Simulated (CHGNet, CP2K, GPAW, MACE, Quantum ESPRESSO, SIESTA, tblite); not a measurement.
# Predicting plane-wave site energies from SIESTA DZP, PBE: a vacancy of Zr in amorphous ZrO2 at 5.20 g/cm^3 (84 atoms)

Density of this cell: 5.20 g/cm³. The cell holds 84 atoms: 28 Zr and 56 O. Its edges and angles: a = 10.328 Å, b = 10.328 Å, c = 10.328 Å, α = 90.0°, β = 90.0°, γ = 90.0°. 84 atoms (28 Zr, 56 O) placed at random at 5.2 g/cm³, melted at 5000 K for 10 ps at fixed volume with the Morse and Coulomb pair potential with partial charges (Pedone, Malavasi, Menziani, Cormack and Segre, J. Phys. Chem. B 110, 11780 (2006)). Quenched from 5000 K to 300 K at 50 K/ps and fixed volume, held 5 ps, then minimised at fixed cell. Then the atoms were relaxed with MACE MP-0b3 medium in the fixed cell.

Calculated with Quantum ESPRESSO 7.5: PBE; plane waves, SSSP efficiency, 60/480 Ry; k-points Γ. The level is PBE; DZP orbitals, shift 0.01 Ry, mesh 500 Ry; k-points Γ. Each row is one cell with a vacancy of Zr, relaxed with MACE MP-0b3 medium; both levels solve the same cells, and energies are counted from site Zr10 at each level.

| energy from SIESTA DZP, PBE (eV) | energy from plane waves (eV) | site |
| --- | --- | --- |
| 0.000 | 0 | Zr10 |
| 0.664 | ? | ? |
| 1.267 | 1.267 | Zr25 |
| 1.648 | 1.683 | Zr19 |
| 1.750 | 1.603 | Zr11 |

**Question.** Fit a straight line to the rows given and interpolate to the withheld row.

Worked fit:

Take u as the energy from SIESTA DZP, PBE and v as that from plane waves.

```
 u (eV)   v (eV)
      0        0
1.26683  1.26717
1.64822  1.68334
1.75048  1.60293
```

With n = 4: mean u = 1.16638, mean v = 1.13836, Σ(u − ū)² = 1.9439, Σ(u − ū)(v − v̄) = 1.8746. Slope b = 1.8746 / 1.9439 = 0.96439; intercept a = v̄ − b ū = 0.013516.

At the withheld site u = 0.6636, and v = a + b u.

Prediction at 0.664: 0.6534 eV. The run gave 1.334 eV, so the fit is low by 0.68 eV (51 % of the value).

The slope of 0.96 says that SIESTA DZP, PBE spreads the sites about as widely as plane waves do. Taken as it stands, without the line, its value misses the withheld site by 0.67 eV. Among the rows given, the largest miss of the fit is at 1.750, by 0.099 eV (5.9 % of the range of the table).

Limits: Few sites, one cell. The geometries are those of MACE MP-0b3 medium, not of DFT.

Measured cost of this study's runs, whether or not they are used above, on shared hosts:

| program | run | level | formula | atoms | k-mesh | basis | hardware | runs | wall time |
| --- | --- | --- | --- | --- | --- | --- | --- | --- | --- |
| Quantum ESPRESSO's pw.x | SCF | PBE | ZrO2 | 84 | 1×1×1 | – | 4 MPI ranks of Arm Neoverse V2 | 1 | 4 min |
| Quantum ESPRESSO's pw.x | SCF | PBE | Zr27O56 | 83 | 1×1×1 | – | 4 MPI ranks of Arm Neoverse V2 | 5 | 7.3 to 8.8 min each |

[Logs are printed without paths, hosts, clocks, repeated set-up lines and the standing remarks that a program may print on its own settings, such as how far it seeks lower states.]

[Hosts, paths, dates, database ids (printed as entryN), source tags and the programs' standing remarks are cut or masked in the printed files.]
